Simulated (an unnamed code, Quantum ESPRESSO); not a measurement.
# ZrO2 (P4_2/nmc): modes at Γ and the response to a field, part 2 of 4

Wanted: the vibrations of ZrO2 (P4_2/nmc) at Γ, by two programs.

Quantum ESPRESSO 7.5; DFT LDA, scalar-relativistic, plane waves, GBRV ultrasoft pseudopotentials.

So far. Step 2 (A first look): A gap of 3.9 eV opens on this mesh, so the crystal is taken as an insulator; the start stands at -7.3 GPa. Step 4 (Ground state): The cell stands at 0.11 GPa, close enough for phonons. The relaxed cell has a = 3.558, c = 5.112 Å (conventional setting).

## 5. Zone-centre response

At q = 0 one unit cell holds all displacements; symmetry groups them into irreducible representations that are solved one by one. The response to a field gives ε∞ and the Born charges, which polar modes need.

File ph.in:

```
phonons
 &inputph
    prefix='x',
    outdir='./tmp',
    fildyn='g.dyn',
    tr2_ph=1.0d-18,
    epsil=.true.,
 /
0.000000000000 0.000000000000 0.000000000000
```

Run with:

```sh
> OMP_NUM_THREADS=1 mpirun -n 4 ph.x -nk 4 -in ph.in > ph.out
```

Output:

```text
[banners, grids, parts of the stress and lines that vanish by symmetry left out]
[banner, memory and clock lines left out]
Program PHONON v.7.5

     ./tmp/x.save/

     IMPORTANT: XC functional enforced from input :
     Exchange-correlation= PZ
                           (   1   1   0   0   0   0   0)
     Any further DFT definition will be discarded
     Please, verify this is what you really want

     G-vector sticks info

     Check: negative core charge=   -0.000003

     negative rho (up, down):  1.225E-01 0.000E+00
     Reading collected, re-writing distributed wavefunctions in ./tmp/

     Number and degeneracy of irreps per q-point
       N         xq(1)         xq(2)         xq(3)   N irreps
       1   0.000000000   0.000000000   0.000000000      12
        1   1   1   2   2   2   1   1   1   2   2   2

     Calculation of q =    0.0000000   0.0000000   0.0000000

     phonons

     bravais-lattice index     =            6
     lattice parameter (alat)  =       6.7244  a.u.
     unit-cell volume          =     436.7903 (a.u.)^3
     number of atoms/cell      =            6
     number of atomic types    =            2
     kinetic-energy cut-off    =      45.0000  Ry
     charge density cut-off    =     270.0000  Ry
     convergence threshold     =      1.0E-18
     beta                      =       0.7000
     number of iterations used =            4
     Exchange-correlation= PZ
                           (   1   1   0   0   0   0   0)

     celldm(1)=    6.72444  celldm(2)=    0.00000  celldm(3)=    1.43650
     celldm(4)=    0.00000  celldm(5)=    0.00000  celldm(6)=    0.00000

     crystal axes: (cart. coord. in units of alat)
               a(1) = (  1.0000  0.0000  0.0000 )
               a(2) = (  0.0000  1.0000  0.0000 )
               a(3) = (  0.0000  0.0000  1.4365 )

     reciprocal axes: (cart. coord. in units 2 pi/alat)
               b(1) = (  1.0000  0.0000  0.0000 )
               b(2) = (  0.0000  1.0000  0.0000 )
               b(3) = (  0.0000  0.0000  0.6961 )

     Atoms inside the unit cell:

     Cartesian axes

     site n.  atom      mass           positions (alat units)
        1  Zr     91.2240   tau(    1) = (    0.00000    0.00000    0.00000  )
        2  Zr     91.2240   tau(    2) = (    0.50000    0.50000    0.71825  )
        3  O      15.9990   tau(    3) = (    0.00000    0.50000    0.29774  )
        4  O      15.9990   tau(    4) = (    0.00000    0.50000    1.01598  )
        5  O      15.9990   tau(    5) = (    0.50000    0.00000    0.42051  )
        6  O      15.9990   tau(    6) = (    0.50000    0.00000    1.13876  )

     Computing dynamical matrix for
                    q = (   0.0000000   0.0000000   0.0000000 )

     17 Sym.Ops. (with q -> -q+G )

     G cutoff =  309.2546  (  32783 G-vectors)     FFT grid: ( 36, 36, 54)
     G cutoff =  206.1698  (  17825 G-vectors)  smooth grid: ( 30, 30, 48)
     number of k points=    45
                       cart. coord. in units 2pi/alat
        k(    1) = (   0.0000000   0.0000000   0.0000000), wk =   0.0078125
        k(    2) = (   0.0000000   0.0000000   0.1740345), wk =   0.0156250
        k(    3) = (   0.0000000   0.0000000  -0.3480689), wk =   0.0078125
        [... further k-points left out ...]

     PseudoPot. # 1 for Zr read from file:
     ./pseudo/Zr.upf
     Pseudo is Ultrasoft + core correction, Zval = 12.0

     PseudoPot. # 2 for O  read from file:
     ./pseudo/O.upf
     Pseudo is Ultrasoft + core correction, Zval =  6.0

     Mode symmetry, D_4h(4/mmm) point group:

     Electric field:
     Dielectric constant
     Born effective charges as d Force / d E

     Atomic displacements:
     There are   12 irreducible representations

     Representation     1      1 modes -  To be done

     Representation     2      1 modes -  To be done

[...]
Representation    11      2 modes -  To be done

     Representation    12      2 modes -  To be done

     Alpha used in Ewald sum =   2.5000

     negative rho (up, down):  1.225E-01 0.000E+00

     Electric Fields Calculation

      iter #   1   av.it.:   7.2
      thresh= 1.000E-02 alpha_mix =  0.700 |ddv_scf|^2 =  8.454E-08

      [... iterations left out ...]
      iter #  10   av.it.:  12.2
      thresh= 1.583E-10 alpha_mix =  0.700 |ddv_scf|^2 =  2.867E-19

     End of electric fields calculation

          Dielectric constant in cartesian axis

          (       5.766159922       0.000000000       0.000000000 )
          (       0.000000000       5.766159922       0.000000000 )
          (       0.000000000       0.000000000       5.260745427 )

          Effective charges (d Force / dE) in cartesian axis without acoustic sum rule applied (asr)

           atom    1  Zr    Mean Z*:        5.52706
      Ex  (        5.74518        0.00000        0.00000 )
      Ey  (        0.00000        5.74518        0.00000 )
      Ez  (        0.00000        0.00000        5.09083 )
           atom    2  Zr    Mean Z*:        5.52706
      Ex  (        5.74518        0.00000        0.00000 )
      Ey  (        0.00000        5.74518        0.00000 )
      Ez  (        0.00000        0.00000        5.09083 )
           atom    3  O     Mean Z*:       -2.76600
      Ex  (       -2.19577        0.00000        0.00000 )
      Ey  (        0.00000       -3.55324        0.00000 )
      Ez  (        0.00000        0.00000       -2.54897 )
           atom    4  O     Mean Z*:       -2.76600
      Ex  (       -3.55324        0.00000        0.00000 )
      Ey  (        0.00000       -2.19577        0.00000 )
      Ez  (        0.00000        0.00000       -2.54897 )
           atom    5  O     Mean Z*:       -2.76600
      Ex  (       -2.19577        0.00000        0.00000 )
      Ey  (        0.00000       -3.55324        0.00000 )
      Ez  (        0.00000        0.00000       -2.54897 )
           atom    6  O     Mean Z*:       -2.76600
      Ex  (       -3.55324        0.00000        0.00000 )
      Ey  (        0.00000       -2.19577        0.00000 )
      Ez  (        0.00000        0.00000       -2.54897 )

          Effective charges Sum: Mean:       -0.00985
             -0.00766        0.00000        0.00000
              0.00000       -0.00766        0.00000
              0.00000        0.00000       -0.01423

          Effective charges (d Force / dE) in cartesian axis with asr applied:
           atom    1  Zr    Mean Z*:        5.52871
      E*x (        5.74646        0.00000        0.00000 )
      E*y (        0.00000        5.74646        0.00000 )
      E*z (        0.00000        0.00000        5.09320 )
           atom    2  Zr    Mean Z*:        5.52871
      E*x (        5.74646        0.00000        0.00000 )
      E*y (        0.00000        5.74646        0.00000 )
      E*z (        0.00000        0.00000        5.09320 )
           atom    3  O     Mean Z*:       -2.76435
[...]
atom    4  O     Mean Z*:       -2.76435
[...]
atom    5  O     Mean Z*:       -2.76435
[...]
atom    6  O     Mean Z*:       -2.76435
[...]
Representation #   1 mode #   1

     Self-consistent Calculation

[...]
[... iterations left out ...]
[...]
End of self-consistent calculation

     Convergence has been achieved

     Representation #   2 mode #   2

     Self-consistent Calculation

[...]
End of self-consistent calculation

     Convergence has been achieved

     Representation #   3 mode #   3

[...]
Convergence has been achieved

     Representation #   4 modes #   4   5

[...]
Convergence has been achieved

     Representation #   5 modes #   6   7

[...]
Convergence has been achieved

     Representation #   6 modes #   8   9

[...]
Convergence has been achieved

     Representation #   7 mode #  10

[...]
Convergence has been achieved

     Representation #   8 mode #  11

[...]
Convergence has been achieved

     Representation #   9 mode #  12

[...]
Convergence has been achieved

     Representation #  10 modes #  13  14

[...]
Convergence has been achieved

     Representation #  11 modes #  15  16

     Self-consistent Calculation

[...]
[... iterations left out ...]
[...]
End of self-consistent calculation

     Convergence has been achieved

     Representation #  12 modes #  17  18

     Self-consistent Calculation

      iter #   1   av.it.:   7.4
      thresh= 1.000E-02 alpha_mix =  0.700 |ddv_scf|^2 =  1.187E-06

      [... iterations left out ...]
      iter #   8   av.it.:  12.4
      thresh= 1.120E-10 alpha_mix =  0.700 |ddv_scf|^2 =  2.280E-20

     End of self-consistent calculation

     Convergence has been achieved

     Number of q in the star =    1
     List of q in the star:
          1   0.000000000   0.000000000   0.000000000

          Dielectric constant in cartesian axis

          (       5.766159922       0.000000000       0.000000000 )
          (       0.000000000       5.766159922       0.000000000 )
          (       0.000000000       0.000000000       5.260745427 )

          Effective charges (d Force / dE) in cartesian axis without acoustic sum rule applied (asr)

           atom    1  Zr    Mean Z*:        5.52706
      Ex  (        5.74518        0.00000        0.00000 )
      Ey  (        0.00000        5.74518        0.00000 )
      Ez  (        0.00000        0.00000        5.09083 )
           atom    2  Zr    Mean Z*:        5.52706
      Ex  (        5.74518        0.00000        0.00000 )
      Ey  (        0.00000        5.74518        0.00000 )
      Ez  (        0.00000        0.00000        5.09083 )
           atom    3  O     Mean Z*:       -2.76600
      Ex  (       -2.19577        0.00000        0.00000 )
      Ey  (        0.00000       -3.55324        0.00000 )
      Ez  (        0.00000        0.00000       -2.54897 )
           atom    4  O     Mean Z*:       -2.76600
      Ex  (       -3.55324        0.00000        0.00000 )
      Ey  (        0.00000       -2.19577        0.00000 )
      Ez  (        0.00000        0.00000       -2.54897 )
           atom    5  O     Mean Z*:       -2.76600
      Ex  (       -2.19577        0.00000        0.00000 )
      Ey  (        0.00000       -3.55324        0.00000 )
      Ez  (        0.00000        0.00000       -2.54897 )
           atom    6  O     Mean Z*:       -2.76600
      Ex  (       -3.55324        0.00000        0.00000 )
      Ey  (        0.00000       -2.19577        0.00000 )
      Ez  (        0.00000        0.00000       -2.54897 )

          Effective charges Sum: Mean:       -0.00985
             -0.00766        0.00000        0.00000
              0.00000       -0.00766        0.00000
              0.00000        0.00000       -0.01423

          Effective charges (d Force / dE) in cartesian axis with asr applied:
           atom    1  Zr    Mean Z*:        5.52871
[...]
atom    2  Zr    Mean Z*:        5.52871
[...]
atom    3  O     Mean Z*:       -2.76435
[...]
atom    4  O     Mean Z*:       -2.76435
[...]
atom    5  O     Mean Z*:       -2.76435
      E*x (       -2.19449        0.00000        0.00000 )
      E*y (        0.00000       -3.55197        0.00000 )
      E*z (        0.00000        0.00000       -2.54660 )
           atom    6  O     Mean Z*:       -2.76435
      E*x (       -3.55197        0.00000        0.00000 )
      E*y (        0.00000       -2.19449        0.00000 )
      E*z (        0.00000        0.00000       -2.54660 )

     Diagonalizing the dynamical matrix

     q = (    0.000000000   0.000000000   0.000000000 )

 **************************************************************************
     freq (    1) =      -0.274415 [THz] =      -9.153510 [cm-1]
     freq (    2) =      -0.256313 [THz] =      -8.549691 [cm-1]
     freq (    3) =      -0.256313 [THz] =      -8.549691 [cm-1]
     freq (    4) =       4.292228 [THz] =     143.173320 [cm-1]
     freq (    5) =       4.292228 [THz] =     143.173320 [cm-1]
     freq (    6) =       4.374343 [THz] =     145.912380 [cm-1]
     freq (    7) =       4.374343 [THz] =     145.912380 [cm-1]
     freq (    8) =       7.979954 [THz] =     266.182602 [cm-1]
     freq (    9) =       9.676454 [THz] =     322.771768 [cm-1]
     freq (   10) =      10.026796 [THz] =     334.457900 [cm-1]
     freq (   11) =      13.239393 [THz] =     441.618629 [cm-1]
     freq (   12) =      13.239393 [THz] =     441.618629 [cm-1]
     freq (   13) =      13.880304 [THz] =     462.997106 [cm-1]
     freq (   14) =      13.880304 [THz] =     462.997106 [cm-1]
     freq (   15) =      17.966380 [THz] =     599.293916 [cm-1]
     freq (   16) =      19.449646 [THz] =     648.770363 [cm-1]
     freq (   17) =      19.449646 [THz] =     648.770363 [cm-1]
     freq (   18) =      19.845465 [THz] =     661.973469 [cm-1]
 **************************************************************************

     Mode symmetry, D_4h(4/mmm) point group:

     freq (   1-   1) =         -9.2  [cm-1]   --> A_2u X_4' M_4'  I
     freq (   2-   3) =         -8.5  [cm-1]   --> E_u  X_5' M_5'  I
     freq (   4-   5) =        143.2  [cm-1]   --> E_g  X_5  M_5   R
     freq (   6-   7) =        145.9  [cm-1]   --> E_u  X_5' M_5'  I
     freq (   8-   8) =        266.2  [cm-1]   --> A_1g X_1  M_1   R
     freq (   9-   9) =        322.8  [cm-1]   --> B_1g X_2  M_2   R
     freq (  10-  10) =        334.5  [cm-1]   --> A_2u X_4' M_4'  I
     freq (  11-  12) =        441.6  [cm-1]   --> E_u  X_5' M_5'  I
     freq (  13-  14) =        463.0  [cm-1]   --> E_g  X_5  M_5   R
     freq (  15-  15) =        599.3  [cm-1]   --> B_1g X_2  M_2   R
     freq (  16-  17) =        648.8  [cm-1]   --> E_g  X_5  M_5   R
     freq (  18-  18) =        662.0  [cm-1]   --> B_2u X_3' M_3'
```

This step gave:

```
miss of the charge sum rule                                       : 0.01422 e
largest acoustic frequency at the zone centre before the sum rule : -9.15 cm⁻¹
highest optical zone-centre mode (no LO-TO term)                  : 662.0 cm⁻¹
lowest optical zone-centre mode                                   : 143.2 cm⁻¹
mean high-frequency dielectric constant                           : 5.598
largest Born charge in size (third of the trace)                  : 5.527 e
```

Born charge (rows field, columns displacement), before the sum rule (e), principal values of the symmetric part by kind of site:

```csv
atom,atoms with these values,low,middle,high,mean
Zr1,2,5.09,5.75,5.75,5.53
O3,4,-3.55,-2.55,-2.20,-2.77
```

In full for O3:

```
-2.20  0.00  0.00
 0.00 -3.55  0.00
 0.00  0.00 -2.55
```

High-frequency dielectric tensor:

```
5.77 0.00 0.00
0.00 5.77 0.00
0.00 0.00 5.26
```

The acoustic modes at Γ come out as far as 9.2 cm⁻¹ from zero, where they should vanish, a small numerical error; the Born charges miss their sum rule by 0.014 e, which is good.

## 6. Zone-centre analysis

A rigid shift of the crystal must cost nothing, but grids and finite bases break this; the acoustic sum rule is imposed before the matrix is diagonalised again. With Born charges the intensities follow, and the static dielectric tensor.

File dynmat.in:

```
 &input
    fildyn='g.dyn',
    asr='crystal',
    fileig='dynmat.eig',
    lperm=.true.,
 /
```

Run with:

```sh
> dynmat.x -in dynmat.in > dynmat.out
```

Output:

```text
[banner, memory and clock lines left out]
Program DYNMAT v.7.5

     Reading Dynamical Matrix from file g.dyn
     ...Force constants read
     ...epsilon and Z* read
     Acoustic Sum Rule: || Z*(ASR) - Z*(orig)|| =    7.303436E-03
     Acoustic Sum Rule: ||dyn(ASR) - dyn(orig)||=    4.293187E-04
     A direction for q was not specified:TO-LO splitting will be absent

     Polarizability (A^3 units)
     multiply by 0.394857 for Clausius-Mossotti correction
        24.549077    0.000000    0.000000
         0.000000   24.549077    0.000000
         0.000000    0.000000   21.945837

     IR activities are in (D/A)^2/amu units

# mode   [cm-1]    [THz]      IR
    1     -0.00   -0.0000    0.0000
    2      0.00    0.0000    0.0000
    3      0.00    0.0000    0.0000
    4    143.17    4.2922    0.0000
    5    143.17    4.2922    0.0000
    6    146.00    4.3769   23.8739
    7    146.00    4.3769   23.8739
    8    266.18    7.9800    0.0000
    9    322.77    9.6765    0.0000
   10    334.49   10.0278   50.5285
   11    441.65   13.2402   43.1048
   12    441.65   13.2402   43.1048
   13    463.00   13.8803    0.0000
   14    463.00   13.8803    0.0000
   15    599.29   17.9664    0.0000
   16    648.77   19.4496    0.0000
   17    648.77   19.4496    0.0000
   18    661.97   19.8455    0.0000

Electronic dielectric permittivity tensor (relative, adimensional)
         5.766160    0.000000    0.000000
         0.000000    5.766160    0.000000
         0.000000    0.000000    5.260745

 ... with zone-center polar mode contributions
        49.954373   -0.000000   -0.000000
        -0.000000   49.954373    0.000000
        -0.000000    0.000000   20.142038

   6) =       4.376949 [THz] =     145.999292 [cm-1]
[end of the log left out, with the tail of the file of modes that dynmat.x writes under the same name]
```

Read from the output:

- mean static dielectric constant: 40.02

Unit eigenvectors of the mass-weighted matrix after the sum rule; no LO-TO term. The modes at Γ (shares of kinetic energy by element, %):

```csv
mode,frequency (cm⁻¹),Zr %,O %
1,0.0,74,26
2,0.0,74,26
3,0.0,74,26
4,143.2,98,2
5,143.2,98,2
6,146.0,14,86
7,146.0,14,86
8,266.2,0,100
9,322.8,93,7
10,334.5,26,74
11,441.6,12,88
12,441.6,12,88
13,463.0,1,99
14,463.0,1,99
15,599.3,7,93
16,648.8,2,98
17,648.8,2,98
18,662.0,0,100
```

Displacements in mode 4 (143.2 cm⁻¹), the largest set to 1:
```
Zr1 -0.06  1.00  0.00
Zr2  0.06 -1.00  0.00
O3  -0.01  0.30  0.00
O4   0.02 -0.21  0.00
O5   0.01 -0.30  0.00
O6  -0.02  0.21  0.00
```

Displacements in mode 6 (146.0 cm⁻¹), the largest set to 1:
```
Zr1  0.03 -0.17  0.00
Zr2  0.03 -0.17  0.00
O3  -0.15 -0.02  0.00
O4   0.00  1.00  0.00
O5  -0.15 -0.02  0.00
O6   0.00  1.00  0.00
```

Degenerate modes summed, no LO-TO term. Infrared lines, with heights relative to the strongest:

```csv
position (cm⁻¹),lines merged,"IR intensity, relative"
143,2,0.0
146,2,55
266,1,0.0
323,1,0.0
334,1,59
442,2,100
463,2,0.0
599,1,0.0
649,2,0.0
662,1,0.0
```

Static dielectric tensor (ions relaxed, fixed cell):

```
49.95  0.00  0.00
 0.00 49.95  0.00
 0.00  0.00 20.14
```

The rule moves no optical mode by more than 0.1 cm⁻¹.

## 7. Sum rules set otherwise: a sum rule for molecules or wires on a crystal

This rule also removes rotations, which suits wires and not a crystal; it is tried to see the harm.

File dynmat.in:

```
 &input
    fildyn='g.dyn',
    asr='one-dim',
    fileig='dynmat.eig',
    lperm=.true.,
 /
```

Run with:

```sh
> dynmat.x -in dynmat.in > dynmat.out
```

Output:

```text
[banner, memory and clock lines left out]
Program DYNMAT v.7.5

     Reading Dynamical Matrix from file g.dyn
     ...Force constants read
     ...epsilon and Z* read
asr rotation axis in 1D system=    3
     Acoustic Sum Rule: || Z*(ASR) - Z*(orig)|| =    7.303436E-03
     Acoustic Sum Rule: ||dyn(ASR) - dyn(orig)||=    2.920496E-01
     A direction for q was not specified:TO-LO splitting will be absent

     Polarizability (A^3 units)
     multiply by 0.394857 for Clausius-Mossotti correction
        24.549077    0.000000    0.000000
         0.000000   24.549077    0.000000
         0.000000    0.000000   21.945837

     IR activities are in (D/A)^2/amu units

# mode   [cm-1]    [THz]      IR
    1     -0.00   -0.0000    0.0000
    2     -0.00   -0.0000    0.0000
    3      0.00    0.0000    0.0000
    4      0.00    0.0000    0.0000
    5    143.17    4.2922    0.0000
    6    146.00    4.3769   23.8739
    7    146.00    4.3769   23.8739
    8    266.18    7.9800    0.0000
    9    274.06    8.2162    0.0000
   10    322.77    9.6765    0.0000
   11    334.49   10.0278   50.5285
   12    441.65   13.2402   43.1048
   13    441.65   13.2402   43.1048
   14    463.00   13.8803    0.0000
   15    599.29   17.9664    0.0000
   16    603.10   18.0804    0.0000
   17    648.77   19.4496    0.0000
   18    661.97   19.8455    0.0000

Electronic dielectric permittivity tensor (relative, adimensional)
         5.766160    0.000000    0.000000
         0.000000    5.766160    0.000000
         0.000000    0.000000    5.260745

 ... with zone-center polar mode contributions
        49.954373   -0.000000   -0.000000
        -0.000000   49.954373    0.000000
        -0.000000    0.000000   20.142038

5.999292 [cm-1]
[end of the log left out, with the tail of the file of modes that dynmat.x writes under the same name]
```

The program raised no error, yet the settings are not those of a careful run.

The fault: a sum rule for molecules or wires on a crystal; 1 optical mode is projected out to zero frequency, as if it were a rotation.

For a crystal the rule has to be 'simple' or 'crystal'.

Zone-centre frequencies as printed; negative means imaginary. Modes:

```csv
mode,frequency (cm⁻¹)
1,0
2,0
3,0
4,0
5,143.2
6,146
7,146
8,266.2
9,274.1
10,322.8
11,334.5
12,441.6
13,441.6
14,463
15,599.3
16,603.1
17,648.8
18,662
```

[end of part 2 of 4]

[Host names and launcher messages were left out of these logs when they were recorded.]

[Logs are printed without paths, hosts, clocks, repeated set-up lines and the standing remarks that a program may print on its own settings, such as how far it seeks lower states.]

[Hosts, paths, dates, database ids (printed as entryN), source tags and the programs' standing remarks are cut or masked in the printed files.]
